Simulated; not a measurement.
## YF3 (Pnma):Br_F, thermodynamic levels from a 64-atom cell

Charge states of Br_F in YF3 (Pnma), set against the band edges. Model: a cell of 64 host atoms with 1 F taken out and 1 Br put in.

Main program and level: unnamed code; place-levels on LDA runs: charge-transition levels and formation energies with image-charge correction and potential alignment at the atomic sites.

**1. Starting point**

The cell holds 64 atoms: 16 Y, 47 F and 1 Br. Cell: a = 9.232 Å, b = 9.232 Å, c = 8.528 Å, α = 90.0°, β = 90.0°, γ = 86.1°. It derives from YF3 (space group Pnma). Nearest the centre at fractional (0.615, 0.449, 0.692): Br58 at 0.00 Å, Y40 at 2.26 Å, Y37 at 2.26 Å, Y36 at 2.26 Å, F47 at 2.46 Å, F42 at 2.52 Å, F28 at 2.53 Å, F60 at 2.53 Å.

Coordinates:

```xyz
64
Lattice="6.3014 6.7471 0.0000 -6.3014 6.7471 0.0000 0.0000 0.0000 8.5279" Properties=species:S:1:pos:R:3 pbc="T T T"
Y    -2.3294    5.0603    3.9861
Y     3.9720    5.0603    3.9861
Y    -0.8213    1.6868    1.8542
Y    -0.8213    8.4339    1.8542
Y     0.8213    5.0603    2.4098
Y     0.8213   11.8074    2.4098
Y    -3.9720    8.4339    0.2778
Y     2.3294    8.4339    0.2778
F     1.0467    2.9475    1.6414
F     1.0467    9.6946    1.6414
F     2.1040    3.7996    3.7734
F     2.1040   10.5467    3.7734
F    -2.1040    7.1732    0.4906
F     4.1974    7.1732    0.4906
F    -1.0467    6.3210    2.6225
F     5.2548    6.3210    2.6225
F    -3.0194    8.4339    2.4854
F     3.2820    8.4339    2.4854
F    -0.1313    5.0603    0.3534
F    -0.1313   11.8074    0.3534
F     0.1313    1.6868    3.9105
F     0.1313    8.4339    3.9105
F    -3.2820    5.0603    1.7786
F     3.0194    5.0603    1.7786
F    -5.2548    7.1732    1.6414
F     1.0467    7.1732    1.6414
F    -4.1974    6.3210    3.7734
F     2.1040    6.3210    3.7734
F    -2.1040    2.9475    0.4906
F    -2.1040    9.6946    0.4906
F    -1.0467    3.7996    2.6225
F    -1.0467   10.5467    2.6225
Y    -2.3294    5.0603    8.2501
Y     3.9720    5.0603    8.2501
Y    -0.8213    1.6868    6.1181
Y    -0.8213    8.4339    6.1181
Y     0.8213    5.0603    6.6737
Y     0.8213   11.8074    6.6737
Y    -3.9720    8.4339    4.5417
Y     2.3294    8.4339    4.5417
F     1.0467    2.9475    5.9053
F     1.0467    9.6946    5.9053
F     2.1040    3.7996    8.0373
F     2.1040   10.5467    8.0373
F    -2.1040    7.1732    4.7545
F     4.1974    7.1732    4.7545
F    -1.0467    6.3210    6.8865
F     5.2548    6.3210    6.8865
F    -3.0194    8.4339    6.7493
F     3.2820    8.4339    6.7493
F    -0.1313    5.0603    4.6173
F    -0.1313   11.8074    4.6173
F     0.1313    1.6868    8.1745
F     0.1313    8.4339    8.1745
F    -3.2820    5.0603    6.0425
F     3.0194    5.0603    6.0425
F    -5.2548    7.1732    5.9053
Br    1.0467    7.1732    5.9053
F    -4.1974    6.3210    8.0373
F     2.1040    6.3210    8.0373
F    -2.1040    2.9475    4.7545
F    -2.1040    9.6946    4.7545
F    -1.0467    3.7996    6.8865
F    -1.0467   10.5467    6.8865
```

The host's dielectric constants go in as inputs: (2.84, 2.78, 2.71) for the electrons alone, (9.26, 9.05, 12.51) with the ions, computed on the host (DFPT, LDA).

The cell's shortest repeat is 8.5 Å.

**2. Charge states**

Levels follow from differences of total energies between charge states, each relaxed by itself.

Each atom starts 0.05 Å or so off its site in a random direction. Forces are taken at one point at (¼, ¼, ¼). The cell holds 1 electron more than the neutral one, with a uniform background that keeps it neutral on the whole. The electron count is odd, so at least one spin is unpaired; this run locks the moment at 1 μB.

One of the inputs; charge, spin and start change from state to state.

The input, qm1_M1.relax/input.yaml:

```yaml
crystal:
  lattice:
    - [6.30141273, 6.74710329, 0.0]
    - [-6.30141273, 6.74710329, 0.0]
    - [0.0, 0.0, 4.26393379]
  atoms:
    - { symbol: "Y", position: [0.19016964, 0.55983036, 0.93484724] }
    - { symbol: "Y", position: [0.69016964, 0.05983036, 0.93484724] }
    - { symbol: "Y", position: [0.05983036, 0.19016964, 0.43484724] }
    - { symbol: "Y", position: [0.55983036, 0.69016964, 0.43484724] }
    - { symbol: "Y", position: [0.44016964, 0.30983036, 0.56515276] }
    - { symbol: "Y", position: [0.94016964, 0.80983036, 0.56515276] }
    - { symbol: "Y", position: [0.30983036, 0.94016964, 0.06515276] }
    - { symbol: "Y", position: [0.80983036, 0.44016964, 0.06515276] }
    - { symbol: F, position: [0.30147525, 0.1353757, 0.38494932] }
    - { symbol: F, position: [0.80147525, 0.6353757, 0.38494932] }
    - { symbol: F, position: [0.44852475, 0.1146243, 0.88494932] }
    - { symbol: F, position: [0.94852475, 0.6146243, 0.88494932] }
    - { symbol: F, position: [0.3646243, 0.69852475, 0.11505068] }
    - { symbol: F, position: [0.8646243, 0.19852475, 0.11505068] }
    - { symbol: F, position: [0.3853757, 0.55147525, 0.61505068] }
    - { symbol: F, position: [0.8853757, 0.05147525, 0.61505068] }
    - { symbol: F, position: [0.38542102, 0.86457898, 0.58287999] }
    - { symbol: F, position: [0.88542102, 0.36457898, 0.58287999] }
    - { symbol: F, position: [0.36457898, 0.38542102, 0.08287998] }
    - { symbol: F, position: [0.86457898, 0.88542102, 0.08287998] }
    - { symbol: F, position: [0.13542102, 0.11457898, 0.91712002] }
    - { symbol: F, position: [0.63542102, 0.61457898, 0.91712002] }
    - { symbol: F, position: [0.11457898, 0.63542102, 0.41712002] }
    - { symbol: F, position: [0.61457898, 0.13542102, 0.41712002] }
    - { symbol: F, position: [0.1146243, 0.94852475, 0.38494932] }
    - { symbol: F, position: [0.6146243, 0.44852475, 0.38494932] }
    - { symbol: F, position: [0.1353757, 0.80147525, 0.88494932] }
    - { symbol: F, position: [0.6353757, 0.30147525, 0.88494932] }
    - { symbol: F, position: [0.05147525, 0.3853757, 0.11505068] }
    - { symbol: F, position: [0.55147525, 0.8853757, 0.11505068] }
    - { symbol: F, position: [0.19852475, 0.3646243, 0.61505068] }
    - { symbol: F, position: [0.69852475, 0.8646243, 0.61505068] }
  supercell: [1, 1, 2]
  defects: [{ substitution: { at: 57, symbol: Br } }]
total_charge: -1
basis:
  ecutwfc: 420
  xc_grid: 2
hamiltonian:
  xc: lda
kpoints:
  mp_grid: { grid: [1, 1, 1], shift: [0.25, 0.25, 0.25] }
magnetization:
  spin_polarized: true
  initial_magnetization: 1
  spin_locking: { lock_magnetization: hard }
scf:
  occupations: { method: fixed }
  max_iter: 60
output:
  forces: true
  charged_corrections: { epsilon: [2.84, 2.78, 2.71], static_epsilon: [9.26, 9.05, 12.51] }
relax:
  f_tol: 0.02
  max_steps: 80
  random_displacement: { amplitude: 0.05, seed: 2165 }
checkpoint:
  write: "../qm1_M1.relax.run"
  compress: false
  write_wavefunctions: true
  write_every: 100000
```

Launch:

```console
$ dft run input.yaml --threads 4 --pin off --max-ram 6594MiB --backend cpu --events-out ev --progress --plain --runs-dir out
```

The run of this state that the levels use, under LDA:

The input, qm1_M1.point/input.yaml:

```yaml
crystal:
  checkpoint: "../qm1_M1.relax.run"
  host: checkpoint
total_charge: -1
basis:
  ecutwfc: 420
  xc_grid: 2
hamiltonian:
  xc: lda
kpoints:
  mp_grid: { grid: [1, 1, 1], shift: [0.25, 0.25, 0.25] }
magnetization:
  spin_polarized: true
  initial_magnetization: 1
  spin_locking: { lock_magnetization: hard }
scf:
  occupations: { method: fixed }
  max_iter: 60
output:
  forces: true
  eigenvalues: true
  charged_corrections:
    epsilon: [2.84, 2.78, 2.71]
    static_epsilon: [9.26, 9.05, 12.51]
    defect_position: [0.614242, 0.448697, 0.690678]
  eigenstates: { localisation: true }
  populations: true
  efg: {}
  band_densities: [{ bands: [v1, v1] }, { bands: [c1, c1] }]
  write_density: true
  write_potential: true
  volumetric_format: npy
checkpoint:
  write: "../qm1_M1.point.run"
  compress: false
  write_wavefunctions: false
  write_every: 100000
```

Relaxations under LDA at one point at (¼, ¼, ¼); times on 4 threads of Arm Neoverse V1, shared host:

| charge | moment (μB) | occupations | outcome | steps | largest displacement against the far atoms (Å) | time |
| --- | --- | --- | --- | --- | --- | --- |
| −1 | 1 | fixed | converged | 10 | 0.77 | 4.2 min |
| 0 | 0 | fixed | converged | 7 | 0.54 | 72 s |
| +1 | 1 | fixed | converged | 7 | 0.47 | 3.1 min |

Single points under LDA at one point at (¼, ¼, ¼); times on 4 threads of Arm Neoverse V1, shared host:

| charge | moment (μB) | occupations | outcome | time |
| --- | --- | --- | --- | --- |
| −1 | 1 | fixed | converged | 54 s |
| 0 | 0 | fixed | converged | 20 s |
| +1 | 1 | fixed | converged | 52 s |

Distances (Å) from Br58 to the nearest atoms after relaxation with LDA:

| charge | moment (μB) | 1. | 2. | 3. | 4. | 5. | 6. |
| --- | --- | --- | --- | --- | --- | --- | --- |
| −1 | 1 | F 2.60 | Y 2.60 | Y 2.63 | F 2.66 | F 2.72 | F 2.75 |
| 0 | 0 | F 2.57 | Y 2.61 | Y 2.62 | F 2.62 | F 2.66 | Y 2.70 |
| +1 | 1 | F 2.40 | F 2.47 | F 2.56 | Y 2.60 | Y 2.61 | F 2.70 |

**3. place-levels, LDA**

A charged cell interacts with its images and the background, and its potential has another zero than the host's. place-levels removes the first by a point-charge model, screened by the static dielectric constant since the ions have relaxed around the charge, and the second by comparing potentials at atoms far from the defect.

The host is a run of the defect-free crystal in the same cutoffs, grids and k-points, so that basis and sampling errors cancel in part in the differences. The host is run in a cell of 32 atoms on a matching mesh. Its band edges are searched through the zone by a band path, so the gap is smaller than, or equal to, that on the mesh. Chemical potentials are energies per atom of F (F2 molecule) and Br (solid Br2 (Cmce)), run with the same functional and cutoff.

The input, levels.point.yaml:

```yaml
host:
  run: host.point.run
states: [qm1_M1.point.run, q0.point.run, qp1_M1.point.run]
geometry_from:
  qm1_M1.point.run: qm1_M1.relax.run
  q0.point.run: q0.relax.run
  qp1_M1.point.run: qp1_M1.relax.run
  host.point.run: host.relax.run
chemical_potentials:
  F:
    energy: -790.693682
    dataset: <sha256 of the dataset>
  Br:
    energy: -2693.842563
    dataset: "<sha256 of the dataset>"
```

Launch:

```console
$ dft place-levels levels.point.yaml -- --threads 4 --pin off --max-ram 6594MiB
```

Numbers of over 12 decimals in the logs are rounded to 6 here.

What it wrote:

```text
[... repeated set-up lines and file paths are left out, and long positions are rounded to six places ...]
(+1/0) 1.457 eV above the valence edge, 6.626 eV under the conduction edge
(0/-1) 7.813 eV above the valence edge, 0.269 eV under the conduction edge
formation energy of charge +1: +4.677 eV with the Fermi level at the valence edge
formation energy of charge 0: +6.133 eV with the Fermi level at the valence edge
formation energy of charge -1: +13.946 eV with the Fermi level at the valence edge
  edges by lda, gap 8.082 eV; the host is sampled to repeats of 12.57 Å
  the defect's cells are sampled to repeats of 12.57 Å, like sampling
  charge +1: -100070.6664 eV with its correction of +0.458 eV, at epsilon [9.26, 9.05, 12.51], aligned at sites: +0.2384 eV, mean over 35 atomic sites at or beyond 4.26 Å from the host's site at [0.6146, 0.4485, 0.6925] by the defect at [0.6142, 0.4487, [...]
  charge 0: +0.000 eV for its dipole among its images, +0.000 omitted
  charge -1: -100049.7951 eV with its correction of -0.089 eV, at epsilon [9.26, 9.05, 12.51], aligned at sites: +0.3085 eV, mean over 35 atomic sites at or beyond 4.26 Å from the host's site at [0.6146, 0.4485, 0.6925] by the defect at [0.6142, 0.4487, [...]
  of states[2] (qp1_M1.point.run): how wide its charge is, is not read beside other atoms or cores, and a band state would take no correction. [...]
  of states[0] (qm1_M1.point.run): how wide its charge is, is not read beside other atoms or cores, and a band state would take no correction. [...]
```

It took 0.22 s on 4 threads of Arm Neoverse V1, shared host.

Under LDA the gap is 8.08 eV, (+1/0) 1.46, (0/−1) 7.81 eV.

Levels between the charges placed, in eV above the valence top:

|  | gap (eV) | (+1/0) | (0/−1) |
| --- | --- | --- | --- |
| LDA | 8.08 | 1.46 | 7.81 |

Corrections by state:

| charge | moment (μB) | image terms and alignment (eV) | band filling (eV) | ε used | over the lowest of its charge, as the program ranks them, band filling apart (eV) |
| --- | --- | --- | --- | --- | --- |
| +1 | 1.0 | 0.458 | - | principal values (9.05, 9.26, 12.51) | 0.000 |
| 0 | 0.0 | 0.000 | - | - | 0.000 |
| −1 | 1.0 | -0.089 | - | principal values (9.05, 9.26, 12.51) | 0.000 |

From the program's caveats on the states, each cut to its opening words:

- charge +1 (1 μB), −1 (1 μB): how wide its charge is, is not read beside other atoms or cores, and a band state would take no correction
- charge +1 (1 μB): it set out from the moments of a save, which an earlier run chose

Chemical potentials of the elements' reference phases, run alike. Formation energy by charge state (elemental references; gap 8.08 eV):

| charge | at valence top (eV) | at conduction bottom (eV) | correction included (eV) |
| --- | --- | --- | --- |
| +1 | 4.68 | 12.76 | 0.46 |
| 0 | 6.13 | 6.13 | 0.00 |
| −1 | 13.95 | 5.86 | -0.09 |

Fermi level (eV), lowest formation energy (eV) and a bar from the least value:
```
     0.00       4.68 
     0.73       5.41 ###############
     1.47       6.13 ##############################
     2.20       6.13 ##############################
     2.94       6.13 ##############################
     3.67       6.13 ##############################
     4.41       6.13 ##############################
     5.15       6.13 ##############################
     5.88       6.13 ##############################
     6.61       6.13 ##############################
     7.35       6.13 ##############################
     8.08       5.86 ########################
```

**4. Levels against the band edges, PBEsol**

PBEsol on the same structure is run to see how far the result rests on the functional, though not on the errors that semilocal functionals share.

qm1_M1.pbesol/input.yaml, as its differences from qm1_M1.point/input.yaml of step 2:

```diff
@@ -8,3 +8,3 @@
 hamiltonian:
-  xc: lda
+  xc: pbesol
 kpoints:
@@ -16,3 +16,3 @@
 scf:
-  occupations: { method: fixed }
+  occupations: { method: fermi_dirac, width: 0.01 }
   max_iter: 60
@@ -32,4 +32,6 @@
   volumetric_format: npy
+  elf: true
 checkpoint:
-  write: "../qm1_M1.point.run"
+  read: "../qm1_M1.relax.run"
+  write: "../qm1_M1.pbesol.run"
   compress: false
```

Run time: 50 s. Hardware: 4 threads; peak memory 2.5 GiB; 3.2 min of CPU time.

The input, levels.pbesol.yaml:

```yaml
host:
  run: host.pbesol.run
states: [qm1_M1.pbesol.run, q0.pbesol.run, qp1_M1.pbesol.run]
geometry_from:
  qm1_M1.pbesol.run: qm1_M1.relax.run
  q0.pbesol.run: q0.relax.run
  qp1_M1.pbesol.run: qp1_M1.relax.run
  host.pbesol.run: host.relax.run
chemical_potentials:
  F:
    energy: -797.642924
    dataset: <sha256 of the dataset>
  Br:
    energy: -2736.47272
    dataset: "<sha256 of the dataset>"
```

Launch:

```console
$ dft place-levels levels.pbesol.yaml -- --threads 4 --pin off --max-ram 6594MiB
```

What it wrote:

```text
(+1/0) 1.462 eV above the valence edge, 6.662 eV under the conduction edge
(0/-1) 7.791 eV above the valence edge, 0.334 eV under the conduction edge
formation energy of charge +1: +4.854 eV with the Fermi level at the valence edge
formation energy of charge 0: +6.315 eV with the Fermi level at the valence edge
formation energy of charge -1: +14.106 eV with the Fermi level at the valence edge
  edges by pbesol, gap 8.124 eV; the host is sampled to repeats of 12.57 Å
[... the lines on each state left out ...]
```

It took 0.23 s on 4 threads.

Under PBEsol the gap is 8.12 eV, (+1/0) 1.46, (0/−1) 7.79 eV; the stage before (LDA) gave a gap of 8.08 eV and levels within 0.02 eV of these.

**5. Side by side**

Levels between neighbouring charges, in eV above each run's own valence top:

|  | gap (eV) | (+1/0) | (0/−1) | CPU time a state at this stage (restarts are quicker than cold starts) |
| --- | --- | --- | --- | --- |
| LDA, (¼, ¼, ¼) | 8.08 | 1.46 | 7.81 | 2.7 min |
| PBEsol on LDA structures, (¼, ¼, ¼) | 8.12 | 1.46 | 7.79 | 2.6 min |

**6. Summary of results**

| Item | Value |
| --- | --- |
| gap of the host | 8.08 eV (LDA) |
| level (plus 1/0) | 1.46 eV above the valence top |
| level (0/minus 1) | 7.81 eV above the valence top |
| lowest of the charges placed, just above the valence top (0.02 eV) | +1 |
| lowest of the charges placed, just below the conduction bottom (0.02 eV) | −1 |
| lowest formation energy at mid-gap of the charges run, elemental references | 6.13 eV |

**Reading.** Of the charges placed (−1, 0 and +1), the lowest changes at 1.46 eV (+1/0) and 7.81 eV (0/−1) above the valence top, in a gap of 8.08 eV. Charges above +1 and below −1 were not placed, so these runs say nothing of levels that involve them. States placed: +1 at 1 μB; 0 at 0 μB; −1 at 1 μB. Other spin states or structures, where not listed, weren't placed. Br is taken at its element; compounds, which aren't counted here, bound the chemical potentials and would shift these formation energies. What this leaves open: one k-point off the zone centre stands for the whole zone; the images are only 8.5 Å apart; LDA makes the gap too small and tends to spread out bound carriers; where a gas molecule sets a chemical potential or the host's formation energy, its binding is uncorrected.

[Logs are printed without paths, hosts, clocks, repeated set-up lines and the standing remarks that a program may print on its own settings, such as how far it seeks lower states.]

[Hosts, paths, dates, database ids (printed as entryN), source tags and the programs' standing remarks are cut or masked in the printed files.]

[Where a table of states has a column of steps, it counts the stored structures, which are thinned; the runs took as many ionic steps or more.]

[A defect's name tells the site on which it was built; relaxed atoms can leave that site.]

[For some hosts the program warned that the k-mesh of the response run may be too coarse for force constants and the static dielectric constant; such warnings are not shown here.]
